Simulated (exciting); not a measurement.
# Core excitons at the Ca L₂,₃ edge of CaO (Lime), part 2 of 3

Wanted: the near-edge spectrum and the bound core excitons at the Ca L₂,₃ edge of CaO (Lime).

exciting sodium; X-ray absorption, core-level Bethe-Salpeter equation, exchange and statically screened direct term, Tamm-Dancoff, all-electron LAPW+lo PBE, spinor conduction states.

So far. Step 3 (A richer basis for the empty states): Against the first ground state the total energy moves by -15 meV an atom and the gap by -0.02 eV.

## (4) Screening, kernels and BSE for Ca atom 1

The absorber has 6 O at 2.41 Å (octahedral, site symmetry m-3m).

File input.xml:

```
<input>
  <title>CaO</title>
  <structure speciespath="." autormt="false" epslat="1.0e-5">
    <crystal>
      <basevect>0.0000000000 4.5476259181 4.5476259181</basevect>
      <basevect>4.5476259181 0.0000000000 4.5476259181</basevect>
      <basevect>4.5476259181 4.5476259181 0.0000000000</basevect>
    </crystal>
    <species speciesfile="Ca.xml" rmt="2.464">
      <atom coord="0.0000000000 0.0000000000 0.0000000000"/>
    </species>
    <species speciesfile="O.xml" rmt="1.947">
      <atom coord="0.5000000000 0.5000000000 0.5000000000"/>
    </species>
  </structure>
  <groundstate do="skip" xctype="GGA_PBE" ngridk="4 4 4" rgkmax="7" gmaxvr="14" nempty="8" swidth="0.001" maxscl="100" epsengy="1e-5">
    <spin spinorb="true"/>
  </groundstate>
  <xs xstype="BSE" ngridk="2 2 2" ngridq="2 2 2" vkloff="0.097 0.273 0.493" rgkmax="7" nempty="15" gqmax="4.5" lmaxapwwf="5" lmaxemat="3" broad="0.00919" tevout="true">
    <energywindow intv="11.584 12.675" points="356"/>
    <screening screentype="full" nempty="37"/>
    <BSE xas="true" xasspecies="1" xasatom="1" xasedge="L23" bsetype="singlet" nstlxas="1 22"/>
    <qpointset>
      <qpoint>0 0 0</qpoint>
    </qpointset>
    <plan>
      <doonly task="xsgeneigvec"/>
      <doonly task="writepmatxs"/>
      <doonly task="scrgeneigvec"/>
      <doonly task="scrwritepmat"/>
      <doonly task="screen"/>
      <doonly task="scrcoulint"/>
    </plan>
  </xs>
</input>
```

File input.xml for the exchange start (cutoff and plan only):

```
  gqmax="5.5"
  <plan>
    <doonly task="exccoulint"/>
  </plan>
```

File input.xml for the last start (plan only):

```
  <plan>
    <doonly task="bse"/>
  </plan>
```

Launch:

```sh
OMP_NUM_THREADS=1 mpirun -n 8 exciting
OMP_NUM_THREADS=1 mpirun -n 8 exciting
OMP_NUM_THREADS=8 exciting
```

Numbers of over 12 decimals in the logs are rounded to 6 here.

The log of the run:

```text
| EXCITING SODIUM started for task xsgeneigvec ( 301)                          =
One-shot GS runs for BSE calculations
One-shot GS runs for k+qmt/2 grids
Info(xsgeneigvec): Generating eigenvectors for Q-point      1
Info(xsgeneigvec): Generation of eigenvectors finished
| EXCITING SODIUM started for task writepmatxs ( 320)                          =
Info(writepmatxs): Momentum matrix elements finished
| EXCITING SODIUM started for task scrgeneigvec ( 401)                         =
One-shot GS runs for BSE calculations
One-shot GS runs for k+qmt/2 grids
Info(xsgeneigvec): Generating eigenvectors for Q-point      1
Using screening GS parameters.
Info(xsgeneigvec): Generation of eigenvectors finished
| EXCITING SODIUM started for task scrwritepmat ( 420)                         =
Info(writepmatxs): Momentum matrix elements finished
Info(scrwritepmat): Momentum matrix elements for screening finished
| EXCITING SODIUM started for task screen ( 430)                               =
Info(screenlauncher): Calculating screening for unshifted q-grid.
Info(screenlauncher): Number of q points:       3
Info(screenlauncher): lowest (partially)  unoccupied state:     17
Info(screenlauncher): highest (partially) occupied state  :     16
Info(screenlauncher): number of occupied states considered:   16
Info(screenlauncher): number of unoccupied states considered:   76
Warning(genparidxran): number of processors exceeds size of set
  parallelization type : q
  size of set	       :      3
  number of processors :      8
Info(screenlauncher): Starting loop over q-points
Info(screenlauncher): Screening for unshifted q-grid finished
Info(screenlauncher): Screening finished
| EXCITING SODIUM started for task scrcoulint ( 440)                           =
Info(scrcoulintlauncher): Setting up screened Coulomb interaction matrix W.
Info(scrcoulintlauncher): Using momentum transfer vectors from list :   1 to  1
Info(scrcoulintlauncher): Calculating screened Coulomb interaction matrix W
Info(scrcoulintlauncher): Momentum transfer list index: iqmt=  1
Info(scrcoulintlauncher): Momentum transfer: vqmtl=   0.000   0.000   0.000
Info(scrcoulintlauncher): Calculating RR block of W
Info(scrcoulint): Inspecting occupations...
Info(setranges_modxs): Number of non-reduced k-points:        8
Info(setranges_modxs): Number of states considered:       48
Info(setranges_modxs): Number of (partially) occupied states:       10
Info(setranges_modxs): Highest (partially) occupied states:       16
Info(setranges_modxs): Number of (partially) unoccupied states:       32
Info(setranges_modxs): Lowest (partially) unoccupied states:       17
Info(scrcoulint): Selecting transitions...
Info(select_transitions): Inspecting transitions in the  band interval:
  lowest occupied state:   5
  highest occupied state:  10
  lowest unoccupied state:  17
  highest unoccupied state:  38
  Opening gap with a scissor of:      0.000/H      0.000/eV
Info(select_transitions): Number of participating transitions:    1056
Info(scrcoulint): Size of file SCCLI will be about     0.009347 GB
Info(scrcoulint): Using q-grid
Info(scrcoulint): Number of reduced q-points:      3
Info(scrcoulint): Number of non-reduced q-points:      8
Warning(genparidxran): number of processors exceeds size of set
  parallelization type : q
  size of set	       :      3
  number of processors :      8
Info(scrcoulint): Calculating W(G1,G2,qr) fourier coefficients
Info(scrcoulint): Calculating W matrix elements
Info(scrcoulintlauncher): Screened coulomb interaction finished for iqmt=   1
| EXCITING SODIUM started for task exccoulint ( 441)                           =
Info(exccoulintlauncher): Setting up exchange interaction matrix V.
Info(exccoulintlauncher): Using momentum transfer vectors from list :   1 to  1
Info(exccoulintlauncher):Calculating exchange interaction matrix V
Info(exccoulintlauncher): Momentum transfer list index: iqmt=  1
Info(exccoulintlauncher): Momentum transfer: vqmtl=   0.000   0.000   0.000
Info(exccoulintlauncher): Calculating RR block of V
Info(exccoulint): Inspecting occupations...
Info(setranges_modxs): Number of non-reduced k-points:        8
Info(setranges_modxs): Number of states considered:       48
Info(setranges_modxs): Number of (partially) occupied states:       10
Info(setranges_modxs): Highest (partially) occupied states:       16
Info(setranges_modxs): Number of (partially) unoccupied states:       32
Info(setranges_modxs): Lowest (partially) unoccupied states:       17
Info(exccoulint): Selecting transitions...
Info(select_transitions): Inspecting transitions in the  band interval:
  lowest occupied state:   5
  highest occupied state:  10
  lowest unoccupied state:  17
  highest unoccupied state:  38
  Opening gap with a scissor of:      0.000/H      0.000/eV
Info(select_transitions): Number of participating transitions:    1056
Info(exccoulint): Size of file EXCLI will be about     0.009347 GB
Info(exccoulint): Generating plane wave matrix elements for momentum transfer iqmt=   1
  Timing (in seconds)	   :     790.067
Info(exccoulint): Generating V matrix elements
Info(exccoulint): Zeroing Coulomb potential at G+qmt index:  1
Info(exccoulintlauncher): Exchange interaction finished for iqmt=   1
| EXCITING SODIUM started for task bse ( 445)                                  =
Info(bselauncher): Init time:    0.374654
Info(bselauncher): Setting up and diagonalizing BSE Hamiltonian.
Info(bselauncher): Using momentum transfer vectors from list :   1 to  1
Info(bselauncher): Distributing qmt-points over   1 processes.
Info(bselauncher): BSE type: singlet
Info(bselauncher): Momentum transfer list index: iqmt=  1
Info(bselauncher): Momentum transfer: vqmtl=   0.000   0.000   0.000
Info(bse): Inspecting occupations...
Info(setranges_modxs): Number of non-reduced k-points:        8
Info(setranges_modxs): Number of states considered:       48
Info(setranges_modxs): Number of (partially) occupied states:       10
Info(setranges_modxs): Highest (partially) occupied states:       16
Info(setranges_modxs): Number of (partially) unoccupied states:       32
Info(setranges_modxs): Lowest (partially) unoccupied states:       17
Info(select_transitions): Inspecting transitions in the  band interval:
  lowest occupied state:   5
  highest occupied state:  10
  lowest unoccupied state:  17
  highest unoccupied state:  38
  Opening gap with a scissor of:      0.000/H      0.000/eV
Info(select_transitions): Number of participating transitions:    1056
Info(bse): Selecting transitions...
Info(bse):bsegap (eV):   328.070414
Info(bse): Assembling BSE matrix
  RR/RA blocks of global BSE-Hamiltonian:
  Size of the Hamiltonian:    1056
  Number of k-points:       8
  Distributing matrix to   1 processes
  Local matrix shape   1056 x  1056
Info(bse): max local RAM needed for BSE matrices ~     0.016617 GB
Info(setup_bse_block): Setting up RR part of hamiltonian
Info(setup_bse_block): Singlet spin state
Info(bse): Diagonalizing RR Hamiltonian (TDA)
Info(bse): Invoking Lapack routine ZHEEVR
      1056 eigen solutions found in the interval:
         i1=       1 i2=    1056
Info(bse): Writing excition energies and oscillator strengths to text file.
Info(makespectrum_dist): Making spectrum using formula for coupling with time reversed AR basis.
Info(makespectrum_dist): Using formalism for vanishing momentum transfer.
Info(writederived): Writing quantities derived from the macroscopic dielectric function.
Info(bselauncher): Spectrum finished for iqmt=  1
Info(bselauncher): All done for BSE type singlet
```

The job ended after 14 min (8 MPI ranks of Arm Neoverse V1, shared host).

WARNINGS.OUT says: Warning(modbse): BSE calculation of spin-unpolarized systems is experimental.

Wall time by task: xsgeneigvec 3 s, writepmatxs 2.1 s, scrgeneigvec 2.3 s, scrwritepmat 1.4 s, screen 9.2 s, scrcoulint 5.5 s, exccoulint 13 min, bse 1 s.

The Ca L₂,₃ spectrum of Ca atom 1 (energy from the Kohn–Sham onset, core level to the lowest empty state found on the meshes used, 327.21 eV; the ground-state mesh sets it, and the shifted mesh has its lowest transition 0.86 eV above it; Im ε scaled to the maximum of the singlet run; cut below the end of the band set):

```tsv
E (eV)	Im ε
-5.25	0.01
-5.00	0.02
-4.75	0.02
-4.50	0.03
-4.25	0.05
-4.00	0.08
-3.75	0.15
-3.50	0.29
-3.25	0.35
-3.00	0.18
-2.75	0.14
-2.50	0.17
-2.25	0.27
-2.00	0.61
-1.75	0.86
-1.50	0.39
-1.25	0.18
-1.00	0.12
-0.75	0.10
-0.50	0.11
-0.25	0.16
0.00	0.31
0.25	0.61
0.50	0.43
0.75	0.24
1.00	0.21
1.25	0.29
1.50	0.60
1.75	0.99
2.00	0.56
2.25	0.27
2.50	0.17
2.75	0.14
3.00	0.11
3.25	0.09
3.50	0.09
3.75	0.09
4.00	0.07
4.25	0.06
4.50	0.05
4.75	0.05
5.00	0.04
5.25	0.04
5.50	0.04
5.75	0.03
6.00	0.04
6.25	0.05
6.50	0.05
6.75	0.05
7.00	0.04
7.25	0.04
7.50	0.04
7.75	0.04
8.00	0.04
8.25	0.04
8.50	0.05
8.75	0.06
9.00	0.06
9.25	0.05
9.50	0.06
9.75	0.06
10.00	0.06
10.25	0.05
10.50	0.04
10.75	0.04
11.00	0.04
11.25	0.04
11.50	0.04
11.75	0.03
12.00	0.03
12.25	0.04
12.50	0.05
12.75	0.04
13.00	0.04
13.25	0.04
13.50	0.03
13.75	0.04
14.00	0.05
14.25	0.05
14.50	0.04
14.75	0.05
15.00	0.05
15.25	0.05
15.50	0.04
15.75	0.03
16.00	0.03
16.25	0.05
16.50	0.05
16.75	0.04
17.00	0.03
17.25	0.04
17.50	0.06
```

Maxima (height): -3.3 eV (0.39), -1.8 eV (0.92), 0.3 eV (0.62) and 1.8 eV (1.00).

The Hamiltonian has 1056 rows. The lowest groups of eigenvalues and the brightest ones, on the scale above (the program counts from the shifted mesh's onset, 0.86 eV higher). Core spinors bring spin-forbidden partners, so dark means forbidden by spin or by symmetry, and the shifted mesh splits states that symmetry would keep together:

```tsv
energy (eV)	states within 10 meV	relative strength
-4.055	1	dark
-3.989	1	0.010
-3.963	2	0.029
-3.876	3	1.2e-4
-3.866	1	dark
-3.855	3	0.0015
-3.726	2	0.054
-3.353	2	0.75
-1.845	1	0.97
-1.819	1	1.00
-1.774	1	0.99
0.245	2	0.93
1.669	1	0.80
1.726	1	0.76
```

## (5) Independent particles

input.xml, as its differences from that of step 4:

```diff
@@ -21,3 +21,3 @@
     <screening screentype="full" nempty="37"/>
-    <BSE xas="true" xasspecies="1" xasatom="1" xasedge="L23" bsetype="singlet" nstlxas="1 22"/>
+    <BSE xas="true" xasspecies="1" xasatom="1" xasedge="L23" bsetype="IP" nstlxas="1 22"/>
     <qpointset>
@@ -26,8 +26,3 @@
     <plan>
-      <doonly task="xsgeneigvec"/>
-      <doonly task="writepmatxs"/>
-      <doonly task="scrgeneigvec"/>
-      <doonly task="scrwritepmat"/>
-      <doonly task="screen"/>
-      <doonly task="scrcoulint"/>
+      <doonly task="bse"/>
     </plan>
```

Launch:

```sh
OMP_NUM_THREADS=8 exciting
```

The log of the run:

```text
| EXCITING SODIUM started for task bse ( 445)                                  =
Info(bselauncher): Init time:    0.374720
Info(bselauncher): Setting up and diagonalizing BSE Hamiltonian.
Info(bselauncher): Using momentum transfer vectors from list :   1 to  1
Info(bselauncher): Distributing qmt-points over   1 processes.
Info(bselauncher): BSE type: IP
Info(bselauncher): Momentum transfer list index: iqmt=  1
Info(bselauncher): Momentum transfer: vqmtl=   0.000   0.000   0.000
Info(bse): Inspecting occupations...
Info(setranges_modxs): Number of non-reduced k-points:        8
[...]
highest unoccupied state:  38
  Opening gap with a scissor of:      0.000/H      0.000/eV
Info(select_transitions): Number of participating transitions:    1056
Info(bse): Selecting transitions...
Info(bse):bsegap (eV):   328.070414
Info(bse): IP requested, nothing much to do
Info(bse): Writing excition energies and oscillator strengths to text file.
Info(makespectrum_dist): Making spectrum using formula for coupling with time reversed AR basis.
Info(makespectrum_dist): Using formalism for vanishing momentum transfer.
Info(writederived): Writing quantities derived from the macroscopic dielectric function.
Info(bselauncher): Spectrum finished for iqmt=  1
Info(bselauncher): All done for BSE type IP
```

The job ended after 1.5 s (8 threads).

Maxima (height): 3.9 eV (0.27), 4.9 eV (0.50), 6.0 eV (0.37), 7.6 eV (0.19) and 8.6 eV (0.31); 4 lower ones aren't listed. The spectrum differs from the singlet run by 110 % r.m.s. Moving the earlier curve by +6.9 eV leaves 57 %. The highest maximum lies at 4.9 eV (0.50), against 1.8 eV (1.00).

## (6) Exchange alone

input.xml, as its differences from that of step 5:

```diff
@@ -21,3 +21,3 @@
     <screening screentype="full" nempty="37"/>
-    <BSE xas="true" xasspecies="1" xasatom="1" xasedge="L23" bsetype="IP" nstlxas="1 22"/>
+    <BSE xas="true" xasspecies="1" xasatom="1" xasedge="L23" bsetype="RPA" nstlxas="1 22"/>
     <qpointset>
```

Launch:

```sh
OMP_NUM_THREADS=8 exciting
```

The log of the run:

```text
| EXCITING SODIUM started for task bse ( 445)                                  =
Info(bselauncher): Init time:    0.375561
Info(bselauncher): Setting up and diagonalizing BSE Hamiltonian.
Info(bselauncher): Using momentum transfer vectors from list :   1 to  1
Info(bselauncher): Distributing qmt-points over   1 processes.
Info(bselauncher): BSE type: RPA
Info(bselauncher): Momentum transfer list index: iqmt=  1
Info(bselauncher): Momentum transfer: vqmtl=   0.000   0.000   0.000
Info(bse): Inspecting occupations...
Info(setranges_modxs): Number of non-reduced k-points:        8
[...]
Info(setup_bse_block): Setting up RR part of hamiltonian
Info(setup_bse_block): Using RPA approximation
Info(bse): Diagonalizing RR Hamiltonian (TDA)
Info(bse): Invoking Lapack routine ZHEEVR
      1056 eigen solutions found in the interval:
         i1=       1 i2=    1056
Info(bse): Writing excition energies and oscillator strengths to text file.
Info(makespectrum_dist): Making spectrum using formula for coupling with time reversed AR basis.
Info(makespectrum_dist): Using formalism for vanishing momentum transfer.
Info(writederived): Writing quantities derived from the macroscopic dielectric function.
Info(bselauncher): Spectrum finished for iqmt=  1
Info(bselauncher): All done for BSE type RPA
```

Wall time 1.5 s (8 threads).

Maxima (height): 6.4 eV (0.29), 8.9 eV (0.30), 9.4 eV (0.30), 9.9 eV (0.29) and 10.3 eV (0.30); 8 lower ones aren't listed. Against the independent-particle run the r.m.s. difference is 53 %. The highest maximum lies at 8.9 eV (0.30), against 4.9 eV (0.50).

## (7) Direct term alone

input.xml, as its differences from that of step 6:

```diff
@@ -21,3 +21,3 @@
     <screening screentype="full" nempty="37"/>
-    <BSE xas="true" xasspecies="1" xasatom="1" xasedge="L23" bsetype="RPA" nstlxas="1 22"/>
+    <BSE xas="true" xasspecies="1" xasatom="1" xasedge="L23" bsetype="triplet" nstlxas="1 22"/>
     <qpointset>
```

Launch:

```sh
OMP_NUM_THREADS=8 exciting
```

The log of the run:

```text
| EXCITING SODIUM started for task bse ( 445)                                  =
Info(bselauncher): Init time:    0.374470
Info(bselauncher): Setting up and diagonalizing BSE Hamiltonian.
Info(bselauncher): Using momentum transfer vectors from list :   1 to  1
Info(bselauncher): Distributing qmt-points over   1 processes.
Info(bselauncher): BSE type: triplet
Info(bselauncher): Momentum transfer list index: iqmt=  1
Info(bselauncher): Momentum transfer: vqmtl=   0.000   0.000   0.000
Info(bse): Inspecting occupations...
[...]
Info(setup_bse_block): Setting up RR part of hamiltonian
Info(setup_bse_block): Triplet spin state
Info(bse): Diagonalizing RR Hamiltonian (TDA)
Info(bse): Invoking Lapack routine ZHEEVR
      1056 eigen solutions found in the interval:
         i1=       1 i2=    1056
Info(bse): Writing excition energies and oscillator strengths to text file.
Info(makespectrum_dist): Making spectrum using formula for coupling with time reversed AR basis.
Info(makespectrum_dist): Using formalism for vanishing momentum transfer.
Info(writederived): Writing quantities derived from the macroscopic dielectric function.
Info(bselauncher): Spectrum finished for iqmt=  1
Info(bselauncher): All done for BSE type triplet
```

Wall time 1.5 s (8 threads).

Maxima (height): -4.0 eV (1.26), -2.5 eV (0.85), -0.1 eV (0.56) and 1.3 eV (0.40). Against the singlet run the r.m.s. difference is 112 %. The highest maximum lies at -4.0 eV (1.26), against 1.8 eV (1.00).

(Continued in part 3 of 3.)

[Banner, clock and machine lines of the logs are left out without a mark of their own.]

[Logs are printed without paths, hosts, clocks, repeated set-up lines and the standing remarks that a program may print on its own settings, such as how far it seeks lower states.]

[Hosts, paths, dates, database ids (printed as entryN), source tags and the programs' standing remarks are cut or masked in the printed files.]
